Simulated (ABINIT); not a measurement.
**Optical response of Li2O**

Aim: the dielectric function of Li2O, and the optical constants that follow from it.

Main program and level: ABINIT 10.8.3; DFT, PBE, plane waves with norm-conserving potentials (PseudoDojo), scalar-relativistic, independent-particle linear optical response without local fields.

### 1. The starting structure

The structure is cubic, space group Fm-3m (No. 225). The conventional cell has a = 4.610 Å, b = 4.610 Å, c = 4.610 Å, α = 90.00°, β = 90.00°, γ = 90.00°. O has 8 Li at 2.00 Å nearest. Li has 4 O at 2.00 Å nearest. Farther neighbours and most contacts between anions are not listed.

### 2. Ground state, bands and velocity matrix elements

The self-consistent density comes first; it also tells whether there is a gap, which decides the occupations and the need for a Drude term.

This step: DFT, PBE, plane waves with norm-conserving potentials (PseudoDojo), scalar-relativistic, ground state, bands at fixed density and velocity matrix elements (ABINIT 10.8.3).

Contents of run.abi:

```
# ground state, bands on a dense mesh, and the derivatives d/dk of the wave functions
ndtset 3

ngkpt1 8 8 8
shiftk1 0.0 0.0 0.0
tolvrs1 1.0d-12
nband1 10
prtden1 1

iscf2 -2
getden2 1
ngkpt2 12 12 12
shiftk2 0.0 0.0 0.0
kptopt2 1
nband2 23
nbdbuf2 4
tolwfr2 1.0d-14

optdriver3 8
wfk_task3 "wfk_ddk"
prtevk3 1
getwfk3 2
getden3 1
iscf3 -2
ngkpt3 12 12 12
shiftk3 0.0 0.0 0.0
kptopt3 1
nband3 23

nshiftk 1
occopt 3
tsmear 0.001837
ecut 45.0
nstep 80
iomode 3
chksymbreak 0
chkprim 0
chksymtnons 0
acell 3*1.0 Angstrom
rprim
  0.000000000000 2.305000000000 2.305000000000
  2.305000000000 0.000000000000 2.305000000000
  2.305000000000 2.305000000000 0.000000000000
natom 3
ntypat 2
znucl 8 3
typat 1 2 2
xred
  0.000000000000 0.000000000000 0.000000000000
  0.750000000000 0.750000000000 0.750000000000
  0.250000000000 0.250000000000 0.250000000000
pseudos "O.upf, Li.upf"
```

Started as:

```console
$ mpirun -n 4 abinit run.abi
```

Numbers of over 12 decimals in the logs are rounded to 6 here.

What it wrote:

```text
DATASET    1 : space group Fm -3 m (#225); Bravais cF (face-center cubic)
 DATASET    2 : space group Fm -3 m (#225); Bravais cF (face-center cubic)
 DATASET    3 : space group Fm -3 m (#225); Bravais cF (face-center cubic)
            ngfft          40      40      40
                         0.04688    0.04688    0.04688    0.04688    0.04688    0.02344
                         0.01172    0.04688    0.04688    0.04688    0.02344    0.01172
                         0.04688    0.02344    0.00586    0.04688    0.09375    0.04688
                         0.04688    0.09375    0.04688    0.02344    0.01172
                         0.00231    0.00347    0.01389    0.01389    0.01389    0.01389
                         0.01389    0.01389    0.01389    0.01389    0.01389    0.00694
                         0.00347    0.01389    0.01389    0.01389    0.01389    0.01389
                         0.01389    0.01389    0.00694    0.00347    0.01389    0.01389
                         0.01389    0.01389    0.01389    0.00694    0.00347    0.01389
                         0.01389    0.01389    0.00694    0.00347    0.01389    0.00694
                         0.00174    0.01389    0.02778    0.02778    0.02778    0.01389
                         0.00231    0.00347    0.01389    0.01389    0.01389    0.01389
                         0.01389    0.01389    0.01389    0.01389    0.01389    0.00694
                         0.00347    0.01389    0.01389    0.01389    0.01389    0.01389
                         0.01389    0.01389    0.00694    0.00347    0.01389    0.01389
                         0.01389    0.01389    0.01389    0.00694    0.00347    0.01389
                         0.01389    0.01389    0.00694    0.00347    0.01389    0.00694
[...]
== DATASET  1 ==================================================================
 Real(R)+Recip(G) space primitive vectors, cartesian coordinates (Bohr,Bohr^-1):
 R(1)=  0.0000000  4.3558187  4.3558187  G(1)= -0.1147890  0.1147890  0.1147890
 R(2)=  4.3558187  0.0000000  4.3558187  G(2)=  0.1147890 -0.1147890  0.1147890
 R(3)=  4.3558187  4.3558187  0.0000000  G(3)=  0.1147890  0.1147890 -0.1147890
 Unit cell volume ucvol=  1.6528726E+02 bohr^3
 Angles (23,13,12)=  6.00000000E+01  6.00000000E+01  6.00000000E+01 degrees
 getcut: wavevector=  0.0000  0.0000  0.0000  ngfft=  40  40  40
     iter   Etot(hartree)      deltaE(h)  residm     vres2
 ETOT  1  -30.928636409426    -3.093E+01 6.778E-02 7.399E+02
 ETOT  2  -30.870837009546     5.780E-02 6.851E-03 1.041E+03
 ETOT  3  -31.066947927493    -1.961E-01 1.267E-02 1.353E+01
 ETOT  4  -31.069381569974    -2.434E-03 6.027E-02 1.054E+00
 ETOT  5  -31.069467267580    -8.570E-05 2.491E-03 7.180E-02
 ETOT  6  -31.069477199610    -9.932E-06 1.409E-03 1.042E-02
 ETOT  7  -31.069478308642    -1.109E-06 3.160E-04 8.345E-05
 ETOT  8  -31.069478315907    -7.265E-09 1.430E-04 1.347E-06
 ETOT  9  -31.069478315900     7.002E-12 3.086E-05 1.257E-07
 ETOT 10  -31.069478315922    -2.237E-11 1.366E-05 3.836E-10
 ETOT 11  -31.069478315921     7.887E-13 2.968E-06 1.229E-12
 ETOT 12  -31.069478315922    -1.990E-13 1.307E-06 9.905E-16
 At SCF step   12       vres2   =  9.91E-16 < tolvrs=  1.00E-12 =>converged.
 Cartesian components of stress tensor (hartree/bohr^3)
  sigma(1 1)= -2.21321275E-05  sigma(3 2)=  0.00000000E+00
  sigma(2 2)= -2.21321275E-05  sigma(3 1)=  0.00000000E+00
  sigma(3 3)= -2.21321275E-05  sigma(2 1)=  0.00000000E+00
 Mean square residual over all n,k,spin=   53.741E-10; max=  13.068E-07
 Fermi (or HOMO) energy (hartree) =   0.14437   Average Vxc (hartree)=  -0.35594
 Eigenvalues (hartree) for nkpt=  29  k points:
 kpt#   1, nband= 10, wtk=  0.00195, kpt=  0.0000  0.0000  0.0000 (reduced coord)
  -1.54401   -1.53167   -0.53218    0.03377    0.03377    0.03377    0.22950    0.47473
   2.00000    2.00000    2.00000    2.00000    2.00000    2.00000    0.00000    0.00000
kinetic             :  2.17038285482321E+01
hartree             :  7.49878564757216E+00
xc                  : -7.67774688581252E+00
Ewald energy        : -1.86496015240044E+01
psp_core            :  8.48171094214698E-01
local_psp           : -2.29235149103104E+01
non_local_psp       : -1.18694002858131E+01
internal            : -3.10694783159215E+01
'-kT*entropy'       :  9.39714671720547E-16
total_energy        : -3.10694783159215E+01
total_energy_eV     : -8.45443574915671E+02
 Cartesian components of stress tensor (hartree/bohr^3)
  sigma(1 1)= -2.21321275E-05  sigma(3 2)=  0.00000000E+00
  sigma(2 2)= -2.21321275E-05  sigma(3 1)=  0.00000000E+00
  sigma(3 3)= -2.21321275E-05  sigma(2 1)=  0.00000000E+00
-Cartesian components of stress tensor (GPa)         [Pressure=  6.5115E-01 GPa]
== DATASET  2 ==================================================================
 Real(R)+Recip(G) space primitive vectors, cartesian coordinates (Bohr,Bohr^-1):
 R(1)=  0.0000000  4.3558187  4.3558187  G(1)= -0.1147890  0.1147890  0.1147890
 R(2)=  4.3558187  0.0000000  4.3558187  G(2)=  0.1147890 -0.1147890  0.1147890
 R(3)=  4.3558187  4.3558187  0.0000000  G(3)=  0.1147890  0.1147890 -0.1147890
 Unit cell volume ucvol=  1.6528726E+02 bohr^3
 Angles (23,13,12)=  6.00000000E+01  6.00000000E+01  6.00000000E+01 degrees
 getcut: wavevector=  0.0000  0.0000  0.0000  ngfft=  40  40  40
 Mean square residual over all n,k,spin=   35.157E-16; max=  99.925E-16
 Eigenvalues (hartree) for nkpt=  72  k points:
 kpt#   1, nband= 23, wtk=  0.00058, kpt=  0.0000  0.0000  0.0000 (reduced coord)
  -1.54401   -1.53167   -0.53218    0.03377    0.03377    0.03377    0.22950    0.47473
   0.47473    0.47473    0.73569    0.73569    0.73569    0.82238    0.82238    1.05753
   1.06020    1.06020    1.06020    1.22325    1.74820    1.74820    1.74822
== DATASET  3 ==================================================================
            ngfft          40      40      40
[...]
0.04688    0.09375    0.04688    0.02344    0.01172
[...]
0.00174    0.01389    0.02778    0.02778    0.02778    0.01389
                         0.00231    0.00347    0.01389    0.01389    0.01389    0.01389
                         0.01389    0.01389    0.01389    0.01389    0.01389    0.00694
                         0.00347    0.01389    0.01389    0.01389    0.01389    0.01389
                         0.01389    0.01389    0.00694    0.00347    0.01389    0.01389
                         0.01389    0.01389    0.01389    0.00694    0.00347    0.01389
                         0.01389    0.01389    0.00694    0.00347    0.01389    0.00694
                         0.00174    0.01389    0.02778    0.02778    0.02778    0.01389
[shortened to cell, iterations, levels, energies and stress; the echo of variables, forces, comments, warnings and credits are left out]
```

The job ended after 23 s (4 MPI ranks of Arm Neoverse V2, shared host; peak memory 0.11 GiB; 93 s of CPU time).

This step gave:

| Quantity | Value |
| --- | --- |
| total energy | -31.07 Ha |
| gap on the k-mesh | 5.019 eV |
| direct gap on the mesh | 5.326 eV |

There is a gap, 5.02 eV on this mesh (points off the mesh can give less), so no carriers' term is needed.

### 3. Optical response

With the density converged, the vertical transitions are summed over the zone.

This step: DFT, PBE, plane waves with norm-conserving potentials (PseudoDojo), scalar-relativistic, independent-particle linear optical response without local fields (ABINIT 10.8.3).

Contents of optic.abi:

```
&FILES
 ddkfile_1 = 'runo_DS3_1_EVK.nc',
 ddkfile_2 = 'runo_DS3_2_EVK.nc',
 ddkfile_3 = 'runo_DS3_3_EVK.nc',
 wfkfile = 'runo_DS2_WFK.nc'
/
&PARAMETERS
 broadening = 0.001837,
 domega = 0.0020212,
 maxomega = 0.80849,
 scissor = 0.0,
 tolerance = 0.002,
 nband_sum = 19
/
&COMPUTATIONS
 num_lin_comp = 1,
 lin_comp = 11,
 num_nonlin_comp = 0,
 num_linel_comp = 0,
 num_nonlin2_comp = 0
/
```

Started as:

```console
$ optic optic.abi
```

What it wrote:

```text

 OPTIC has originally been developed by
 S. Sharma, J. K. Dewhurst and C. Ambrosch-Draxl, Phys. Rev. B 67, 165332 (2003), and
 S. Sharma and C. Ambrosch-Draxl, Physica Scripta T 109 (2004).

 rprimd(bohr)      =   0.00000   4.35582   4.35582
                       4.35582   0.00000   4.35582
                       4.35582   4.35582   0.00000
 natom             =       3
 nkpt,mband        =      72      23
 ecut              =  45.00000 Ha
 newocc: new Fermi energy is       0.102104 , with nelect=     12.000000, Number of bisection calls: 1
 Fermi level: 2.7784  (eV)

 fermie            =   0.10210 Ha   2.77840 eV
 Scissor shift     =   0.00000 Ha
 Tolerance on closeness to singularities     =   0.00200 Ha
 Smearing factor      =   0.00184 Ha
 Will use the antiresonant approximation (meaning that the antiresonant terms are neglected)
 Will not perform the bands decomposition
 linear coeffs to be calculated :
 11
 non-linear coeffs to be calculated :

 electronic part of electro-optic coeffs to be calculated :

 non-linear coeffs (V2) to be calculated :

 linear optic matrix elements will be printed :0
 optic : Call pmat2cart
 No scissor shift to be applied. Returning to main optic routine.
 optic : Call linopt
  linopt            1           1
 calculated the component:           1           1   of dielectric function
  with broadening:         (0.000000,1.83700000000000009E-003)
 and scissors shift:   0.000000
 energy window:   78.993961      eV   2.902975      Ha
 optic : Call nlinopt
 optic : Call linelop
 optic : Call nonlinopt

================================================================================

 Calculation completed.
-
program: optic
version: 10.8.3
start_datetime:
end_datetime:
overall_cpu_time:           0.1
overall_wall_time:           0.1
mpi_procs: 1
omp_threads: 1
...
```

The job ended after 0.59 s (1 thread; peak memory 0.05 GiB).

Read-outs, printed or worked out from the files:

| Property | Result |
| --- | --- |
| electronic dielectric constant ε∞, mean over x, y and z (by symmetry where fewer were run) | 2.927 |

The Im ε, E ∥ x has structure finer than the step of the table below, so its rows give means over 0.5 eV, whole bins alone (the curve runs from 0.0550 to 21.9 eV). Peaks (eV: height): 6.87: 5.87, 7.42: 6.48, 7.92: 4.35, 8.30: 4.49, 8.69: 4.30, 12.70: 5.00, 13.20: 5.22.

Sum at mesh points, not converged in k; values under the direct gap are tails of Lorentzian lines. Im ε, E ∥ x against photon energy; means over each step:

photon energy (eV), Im ε, E ∥ x and a bar:
```
      0.5       0.00 
      1.0       0.00 
      1.5       0.00 
      2.0       0.01 
      2.5       0.01 
      3.0       0.01 
      3.5       0.01 
      4.0       0.02 
      4.5       0.03 
      5.0       0.06 
      5.5       0.48 ###
      6.0       1.02 #######
      6.5       2.21 ###############
      7.0       4.39 ##############################
      7.5       4.42 ##############################
      8.0       3.81 ##########################
      8.5       3.89 ##########################
      9.0       2.40 ################
      9.5       0.60 ####
     10.0       0.21 #
     10.5       0.69 #####
     11.0       2.46 #################
     11.5       2.44 #################
     12.0       2.50 #################
     12.5       3.04 #####################
     13.0       4.14 ############################
     13.5       3.17 #####################
     14.0       2.79 ###################
     14.5       1.72 ############
     15.0       1.48 ##########
     15.5       1.14 ########
     16.0       1.10 #######
     16.5       0.82 ######
     17.0       0.97 #######
     17.5       0.88 ######
     18.0       1.06 #######
     18.5       0.64 ####
     19.0       0.77 #####
     19.5       0.76 #####
     20.0       0.46 ###
     20.5       0.47 ###
     21.0       0.42 ###
     21.5       0.21 #
```

The reflectivity at normal incidence, E ∥ x has structure finer than the step of the table below, so its rows give means over 1 eV, whole bins alone (the curve runs from 0.0550 to 21.9 eV). Peaks (eV: height): 8.9: 35.3, 9.1: 30.7, 13.4: 33.3, 14.2: 36.0, 14.4: 31.5, 14.9: 33.4, 16.0: 31.4.

Sum at mesh points, not converged in k. The reflectivity at normal incidence, E ∥ x by photon energy; means over each step:

| photon energy (eV) | reflectivity at normal incidence, E ∥ x (%) |
| --- | --- |
| 1 | 6.98 |
| 2 | 7.30 |
| 3 | 7.90 |
| 4 | 9.01 |
| 5 | 11.5 |
| 6 | 15.6 |
| 7 | 22.8 |
| 8 | 20.6 |
| 9 | 24.2 |
| 10 | 3.06 |
| 11 | 12.8 |
| 12 | 13.2 |
| 13 | 24.0 |
| 14 | 27.9 |
| 15 | 25.0 |
| 16 | 19.8 |
| 17 | 11.5 |
| 18 | 13.8 |
| 19 | 10.3 |
| 20 | 13.4 |
| 21 | 8.74 |

The loss function −Im 1/ε at q → 0, E ∥ x has structure finer than the step of the table below, so its rows give means over 0.5 eV, whole bins alone (the curve runs from 0.0550 to 21.9 eV). Peaks (eV: height): 9.40: 1.81, 18.37: 2.01, 19.69: 2.18, 20.13: 2.58, 20.46: 2.08, 21.06: 2.27, 21.28: 2.03.

Sum at mesh points, not converged in k; values under the direct gap are tails of Lorentzian lines. Table of loss function −Im 1/ε at q → 0, E ∥ x by energy loss; means over each step:

| energy loss (eV) | loss function −Im 1/ε at q → 0, E ∥ x |
| --- | --- |
| 0.5 | 1.3e-4 |
| 1.0 | 2.7e-4 |
| 1.5 | 4.2e-4 |
| 2.0 | 5.8e-4 |
| 2.5 | 7.6e-4 |
| 3.0 | 9.7e-4 |
| 3.5 | 0.00122 |
| 4.0 | 0.00156 |
| 4.5 | 0.00208 |
| 5.0 | 0.00347 |
| 5.5 | 0.0213 |
| 6.0 | 0.0390 |
| 6.5 | 0.0485 |
| 7.0 | 0.123 |
| 7.5 | 0.177 |
| 8.0 | 0.204 |
| 8.5 | 0.244 |
| 9.0 | 0.435 |
| 9.5 | 0.906 |
| 10.0 | 0.0879 |
| 10.5 | 0.0610 |
| 11.0 | 0.167 |
| 11.5 | 0.229 |
| 12.0 | 0.232 |
| 12.5 | 0.195 |
| 13.0 | 0.224 |
| 13.5 | 0.319 |
| 14.0 | 0.339 |
| 14.5 | 0.533 |
| 15.0 | 0.638 |
| 15.5 | 0.863 |
| 16.0 | 0.921 |
| 16.5 | 1.13 |
| 17.0 | 0.990 |
| 17.5 | 0.986 |
| 18.0 | 0.924 |
| 18.5 | 1.33 |
| 19.0 | 1.20 |
| 19.5 | 1.30 |
| 20.0 | 1.78 |
| 20.5 | 1.39 |
| 21.0 | 1.68 |
| 21.5 | 1.08 |

Optical constants at common wavelengths, from n + ik = √ε:

| wavelength (nm) | n | k | R (%) | 1/α |
| --- | --- | --- | --- | --- |
| 1550 | 1.72 | 0.001 | 6.9 | 226 µm |
| 1064 | 1.72 | 0.001 | 7.0 | 104 µm |
| 800 | 1.73 | 0.001 | 7.1 | 57 µm |
| 633 | 1.74 | 0.001 | 7.3 | 34 µm |
| 532 | 1.75 | 0.002 | 7.4 | 23 µm |
| 308 | 1.86 | 0.005 | 9.0 | 4.8 µm |
| 193 | 2.48 | 0.400 | 19.2 | 38 nm |

Below the direct gap, k and the depth come from the tails of the Lorentzian lines, not from transitions.

Rows near the edge hang on the gap, which this functional as a rule makes too small, and phonon-assisted absorption is left out.

### 4. What came out

```json
{
 "electronic dielectric constant ε∞, mean over x, y and z (by symmetry where fewer were run) (independent particles)": "2.93"
}
```

What this shows: At this level (PBE, independent particles) Li2O has ε∞ = 2.93 and n = 1.72 at 1550 nm. On the mesh the gap is 5.02 eV and the least direct gap 5.33 eV, so on this mesh the band edges lie at different points. Excitons and phonon-assisted transitions are missing, and so are local fields; PBE gaps are as a rule too small, which pulls the onset down and ε∞ up. The sum runs over mesh points 0.20 Å⁻¹ apart with no interpolation, so peaks are partly noise of the mesh and static values carry its error. Besides steps told in other documents, this task had 1 run with a known fault of program or setting; those not told in a step above aren't shown.

[Logs are printed without paths, hosts, clocks, repeated set-up lines and the standing remarks that a program may print on its own settings, such as how far it seeks lower states.]

[Hosts, paths, dates, database ids (printed as entryN), source tags and the programs' standing remarks are cut or masked in the printed files.]
